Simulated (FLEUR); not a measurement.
# EuSe: which magnetic order is lowest, part 3 of 3

Wanted: the moments of EuSe and the energy of each order that was tried.

FLEUR MaX-R8.1; PBE with U = 6.7 eV, J = 0.7 eV on Eu f; all-electron FLAPW, Dirac cores, scalar-relativistic bands.

So far, largest spin moment in the muffin-tin sphere (μB): step 2 (run 1 (ferro +)) 6.96; step 3 (order 2, typed as antiferro q=(0,0,1/2) +-) 6.97; step 4 (order 3, typed as antiferro q=(0,1/2,1/2) +-) 6.96.

### 6. Energies of the orders

Free energies are divided by the number of seeded atoms, so that cells of unlike size compare. Wavevectors q in the names are fractions of the primitive cell's reciprocal vectors.

Orders:

```
                     start                                  final state  typed order kept  energy over the lowest (meV a seeded atom)  largest sphere moment (μB)  net moment (μB a primitive cell)  mesh matched  CPU time (s)
                   ferro +  ferromagnetic, with opposed induced moments               yes                                       1.482                       6.962                                 7           yes          51.6
  antiferro q=(0,0,1/2) +-                            antiferromagnetic               yes                                           0                        6.97                                 0           yes         241.7
antiferro q=(0,1/2,1/2) +-                            antiferromagnetic               yes                                       3.505                       6.961                                 0           yes         271.9
```

### 7. Spin–orbit coupling, moments along [001]

Spin–orbit coupling ties the spins to the lattice and lets orbital moments form.

A new self-consistent run of the start antiferro q=(0,0,1/2) +-, with the moments along z. Here n_mmp_mat seeds f states of whole m by Hund's three rules. The k list default-1 (kpts.xml, not shown) is a Γ-centred 6×6×3 mesh.

The input, inp.xml:

```
<?xml version="1.0" encoding="UTF-8" standalone="no"?>
<fleurInput fleurInputVersion="0.39">
   <comment>
      EuSe
   </comment>
   <calculationSetup>
      <cutoffs Kmax="3.6" Gmax="10.8" GmaxXC="10.8" numbands="146"/>
      <scfLoop itmax="130" minDistance="0.0001" maxIterBroyd="15" imix="Anderson" alpha="0.05" precondParam="0.0" spinf="2.0" sdNocoIR="T"/>
      <coreElectrons ctail="T" frcor="F" kcrel="0" coretail_lmax="0"/>
      <xcFunctional name="pbe" relativisticCorrections="F"/>
      <magnetism jspins="2"/>
      <soc l_soc="T" theta="0.0" phi="0.0" spav="F"/>
      <expertModes spex="0" secvar="F"/>
      <geometryOptimization l_f="F" forcealpha="1.0" forcemix="BFGS" epsdisp="0.00001" epsforce="0.00001"/>
      <ldaU l_linMix="F" mixParam="0.05" spinf="1.0"/>
   </calculationSetup>
   <cell>
      <bzIntegration valenceElectrons="66.0" mode="hist" fermiSmearingEnergy="0.00293995">
         <kPointListSelection listName="default-1"/>
         <xi:include xmlns:xi="http://www.w3.org/2001/XInclude" href="kpts.xml"> </xi:include>
      </bzIntegration>
      <xi:include xmlns:xi="http://www.w3.org/2001/XInclude" href="sym.xml"> </xi:include>
      <bulkLattice scale="1.0">
         <bravaisMatrix>
            <row-1>    0.0000000000000000     5.8496472186992996     5.8496472186992996</row-1>
            <row-2>    5.8496472186992996     0.0000000000000000     5.8496472186992996</row-2>
            <row-3>   11.6992944373985992    11.6992944373985992     0.0000000000000000</row-3>
         </bravaisMatrix>
      </bulkLattice>
   </cell>
   <atomSpecies>
      <species name="Europium (7.000" element="Eu" atomicNumber="63">
         <mtSphere radius="2.8" gridPoints="925" logIncrement="0.014"/>
         <atomicCutoffs lmax="10" lnonsphr="8"/>
         <electronConfig flipSpins="F">
            <coreConfig>(1s1/2) (2s1/2) (2p1/2) (2p3/2) (3s1/2) (3p1/2) (3p3/2) (4s1/2) (3d3/2) (3d5/2) (4p1/2) (4p3/2) (4d3/2) (4d5/2)</coreConfig>
            <valenceConfig>(5s1/2) (5p1/2) (5p3/2) (6s1/2) (4f5/2) (4f7/2)</valenceConfig>
            <stateOccupation state="(4f5/2)" spinUp="3.0" spinDown="0.0"/>
            <stateOccupation state="(4f7/2)" spinUp="4.0" spinDown="0.0"/>
         </electronConfig>
         <energyParameters s="6" p="6" d="5" f="4"/>
         <ldaU l="3" U="6.7" J="0.7" l_amf="F"/>
         <lo type="SCLO" l="0" n="5" eDeriv="0"/>
         <lo type="SCLO" l="1" n="5" eDeriv="0"/>
      </species>
      <species name="Europium (-7.000" element="Eu" atomicNumber="63">
         <mtSphere radius="2.8" gridPoints="925" logIncrement="0.014"/>
         <atomicCutoffs lmax="10" lnonsphr="8"/>
         <electronConfig flipSpins="F">
            <coreConfig>(1s1/2) (2s1/2) (2p1/2) (2p3/2) (3s1/2) (3p1/2) (3p3/2) (4s1/2) (3d3/2) (3d5/2) (4p1/2) (4p3/2) (4d3/2) (4d5/2)</coreConfig>
            <valenceConfig>(5s1/2) (5p1/2) (5p3/2) (6s1/2) (4f5/2) (4f7/2)</valenceConfig>
            <stateOccupation state="(4f5/2)" spinUp="0.0" spinDown="3.0"/>
            <stateOccupation state="(4f7/2)" spinUp="0.0" spinDown="4.0"/>
         </electronConfig>
         <energyParameters s="6" p="6" d="5" f="4"/>
         <ldaU l="3" U="6.7" J="0.7" l_amf="F"/>
         <lo type="SCLO" l="0" n="5" eDeriv="0"/>
         <lo type="SCLO" l="1" n="5" eDeriv="0"/>
      </species>
      <species name="Selenium (Se)" element="Se" atomicNumber="34">
         <mtSphere radius="2.8" gridPoints="925" logIncrement="0.014"/>
         <atomicCutoffs lmax="10" lnonsphr="8"/>
         <electronConfig flipSpins="F">
            <coreConfig>(1s1/2) (2s1/2) (2p1/2) (2p3/2) (3s1/2) (3p1/2) (3p3/2)</coreConfig>
            <valenceConfig>(4s1/2) (3d3/2) (3d5/2) (4p1/2) (4p3/2)</valenceConfig>
            <stateOccupation state="(4p1/2)" spinUp="0.666667" spinDown="0.666667"/>
            <stateOccupation state="(4p3/2)" spinUp="1.333333" spinDown="1.333333"/>
         </electronConfig>
         <energyParameters s="4" p="4" d="3" f="4"/>
      </species>
   </atomSpecies>
   <atomGroups>
      <atomGroup species="Europium (7.000">
         <relPos label="                   1">.0000000000 .0000000000 .0000000000</relPos>
         <force calculate="T" relaxXYZ="TTT"/>
      </atomGroup>
      <atomGroup species="Europium (-7.000">
         <relPos label="                   2">.0000000000 .0000000000 1.000/2.000</relPos>
         <force calculate="T" relaxXYZ="TTT"/>
      </atomGroup>
      <atomGroup species="Selenium (Se)">
         <relPos label="                   3">1.000/2.000 1.000/2.000 1.000/4.000</relPos>
         <relPos label="                   4">1.000/2.000 1.000/2.000 -1.000/4.000</relPos>
         <force calculate="T" relaxXYZ="TTT"/>
      </atomGroup>
   </atomGroups>
   <output dos="F" band="F" slice="F">
      <bandDOS minEnergy="-.5*Htr" maxEnergy="0.5*Htr" sigma="0.015" storeEVData="T"/>
      <plotting iplot="0" polar="F">
         <plot TwoD="T" vec1="  1.0  0.0  0.0" vec2="  0.0  1.0  0.0" vec3="  0.0  0.0  1.0" zero="  0.0  0.0  0.0" file="plot"/>
      </plotting>
      <moessbauerParams electricFieldGradient="F" isomerShift="F" coreHyperfine="F" valenceHyperfine="F"/>
   </output>
</fleurInput>
```

The input, crystal.txt:

```
EuSe
&input film=F cartesian=F /
0.00000000000  3.09550000000  3.09550000000
3.09550000000  0.00000000000  3.09550000000
6.19100000000  6.19100000000  0.00000000000
1.8897261246
1.0 1.0 1.0

4
63 0.00000000000  0.00000000000  0.00000000000 : 7.000
63 0.00000000000  0.00000000000  0.50000000000 : -7.000
34 0.50000000000  0.50000000000  0.25000000000
34 0.50000000000  0.50000000000  0.75000000000

&soc 0.0000000 0.0000000 /
&kpt div1=6 div2=6 div3=3 gamma=T /
```

Launch:

```bash
$ OMP_NUM_THREADS=1 inpgen -f crystal.txt > inpgen.log  # inp.xml is then edited as shown
$ OMP_NUM_THREADS=1 mpirun -n 4 fleur_MPI > fleur.log
```

What it wrote:

```text
[banner, memory and clock lines left out]
Welcome to FLEUR        (www.flapw.de)
      MaX-Release 8.1          (www.max-centre.eu)

 ========== k-point set info ==========
 Selected k-point list: default-1
 k-point list type: mesh
 6 x 6 x 3
 Number of k points: 56

 [... set-up left out ...]
 Iteration:     1   Distance:       5.01741886 me/bohr^3
 Iteration:     2   Distance:       4.60022913 me/bohr^3
 Iteration:     3   Distance:       2.27577688 me/bohr^3
 Iteration:     4   Distance:       1.06619015 me/bohr^3
 Iteration:     5   Distance:       0.95590279 me/bohr^3
 Iteration:     6   Distance:       0.39947776 me/bohr^3
 Iteration:     7   Distance:       0.23683724 me/bohr^3
 Iteration:     8   Distance:       0.05322818 me/bohr^3
 Iteration:     9   Distance:       0.01624852 me/bohr^3
 Iteration:    10   Distance:       0.01668358 me/bohr^3
 Iteration:    11   Distance:       0.00314866 me/bohr^3
 Iteration:    12   Distance:       0.00169213 me/bohr^3
 Iteration:    13   Distance:       0.00041828 me/bohr^3
 Iteration:    14   Distance:       0.00009275 me/bohr^3

 ********************************************************************
 Run finished successfully
 Stop message:
   all done
 ********************************************************************

--- out.xml (last complete iteration) ---
<iteration numberForCurrentRun="   14" overallNumber="   14">
         [... left out ...]
         <bandgap value="1.9501074226" units="eV"/>
         <sumValenceSingleParticleEnergies value="-36.2228626911" units="Htr"/>
         <FermiEnergy value="0.2134379812" units="Htr"/>
         [... left out ...]
         <magneticMomentsInMTSpheres units="muBohr">
            <globalMagMoment atomType="1" vec="0.00000   0.00000   6.96379"/>
            <globalMagMoment atomType="2" vec="0.00000   0.00000  -6.96379"/>
            <globalMagMoment atomType="3" vec="0.00000   0.00000   0.00000"/>
         </magneticMomentsInMTSpheres>
         <orbitalMomentsInMTSpheres units="muBohr">
            <globalMagMoment atomType="1" vec="-0.00005  -0.00005  -0.00640"/>
            <globalMagMoment atomType="2" vec="0.00005   0.00005   0.00640"/>
            <globalMagMoment atomType="3" vec="0.00000   0.00000   0.00000"/>
         </orbitalMomentsInMTSpheres>
         [... left out ...]
         <totalEnergy value="   -26565.7296476131" units="Htr">
            <sumOfEigenvalues value="   -16160.6925847404">
               <coreElectrons value="-16124.4697220493"/>
               <valenceElectrons value="-36.2228626911"/>
            </sumOfEigenvalues>
         [... left out ...]
            <freeEnergy value="-26565.7296476131"/>
            <extrapolationTo0K value="-26565.7296476131"/>
         </totalEnergy>
         [... left out ...]
         <ldaUDensityMatrixConvergence>
            <distance spin="1" distance="0.000002"/>
            <distance spin="2" distance="0.000002"/>
         </ldaUDensityMatrixConvergence>
         <densityConvergence units="me/bohr^3">
            <chargeDensity spin="1" distance="0.0000515730"/>
            <chargeDensity spin="2" distance="0.0000495484"/>
            <overallChargeDensity distance="0.0000927516"/>
            <spinDensity distance="0.0000403336"/>
         </densityConvergence>
      </iteration>
```

It took 4.3 min on 4 MPI ranks of Intel Xeon Platinum 8488C (Sapphire Rapids), shared host; peak memory 1 GiB; 17 min of CPU time.

Spin moment in the muffin-tin sphere by atom:

```
atom  spin moment in the muffin-tin sphere (μB)
 Eu1                                       6.96
 Eu2                                      -6.96
 Se3                                       0.00
 Se4                                       0.00
```

Read from the output:

| Property | Result |
| --- | --- |
| free energy | -722890.3303 eV |
| program's band gap on this mesh (in a metal only a level spacing) | 1.950 eV |
| magnetization | 0 μB |
| final state | antiferromagnetic |
| orbital moment along the spin | -0.0064 μB |

Orbital moment in the sphere, along the spin axis by atom:

```
atom  orbital moment in the sphere, along the spin axis (μB)
 Eu1                                                 -0.0064
 Eu2                                                  0.0064
 Se3                                                  0.0000
 Se4                                                  0.0000
```

### 8. Results

| Item | Value |
| --- | --- |
| lowest state found | antiferromagnetic (typed antiferro q=(0,0,1/2) +-) |
| largest site spin moment | 6.97 μB |
| next finished state | ferromagnetic, with opposed induced moments, 1.48 meV a seeded atom higher |
| orbital moment on the atom of largest spin, along its spin (spin–orbit run) | -0.0064 μB |
| spin plus orbital moment | Eu 6.96 μB |

**Reading.** The lowest state found is antiferromagnetic, reached from the start antiferro q=(0,0,1/2) +-, with moments up to 6.97 μB. The two lowest states lie so close that the mesh, the functional or spin–orbit coupling could swap them. The shell is near half filling, where Hund's rules give no orbital moment. This is the lowest of 3 finished starts, no proof of the ground state. The f shell is half filled, so the spin-only picture is fair.

[Logs and program files are shortened in this print: banners, set-up blocks, solver, clock and traceback lines can be left out without a mark of their own.]

[Logs are printed without paths, hosts, clocks, repeated set-up lines and the standing remarks that a program may print on its own settings, such as how far it seeks lower states.]

[Hosts, paths, dates, database ids (printed as entryN), source tags and the programs' standing remarks are cut or masked in the printed files.]

[Where a cell is said to come from a database of computed structures, the database is the Materials Project.]
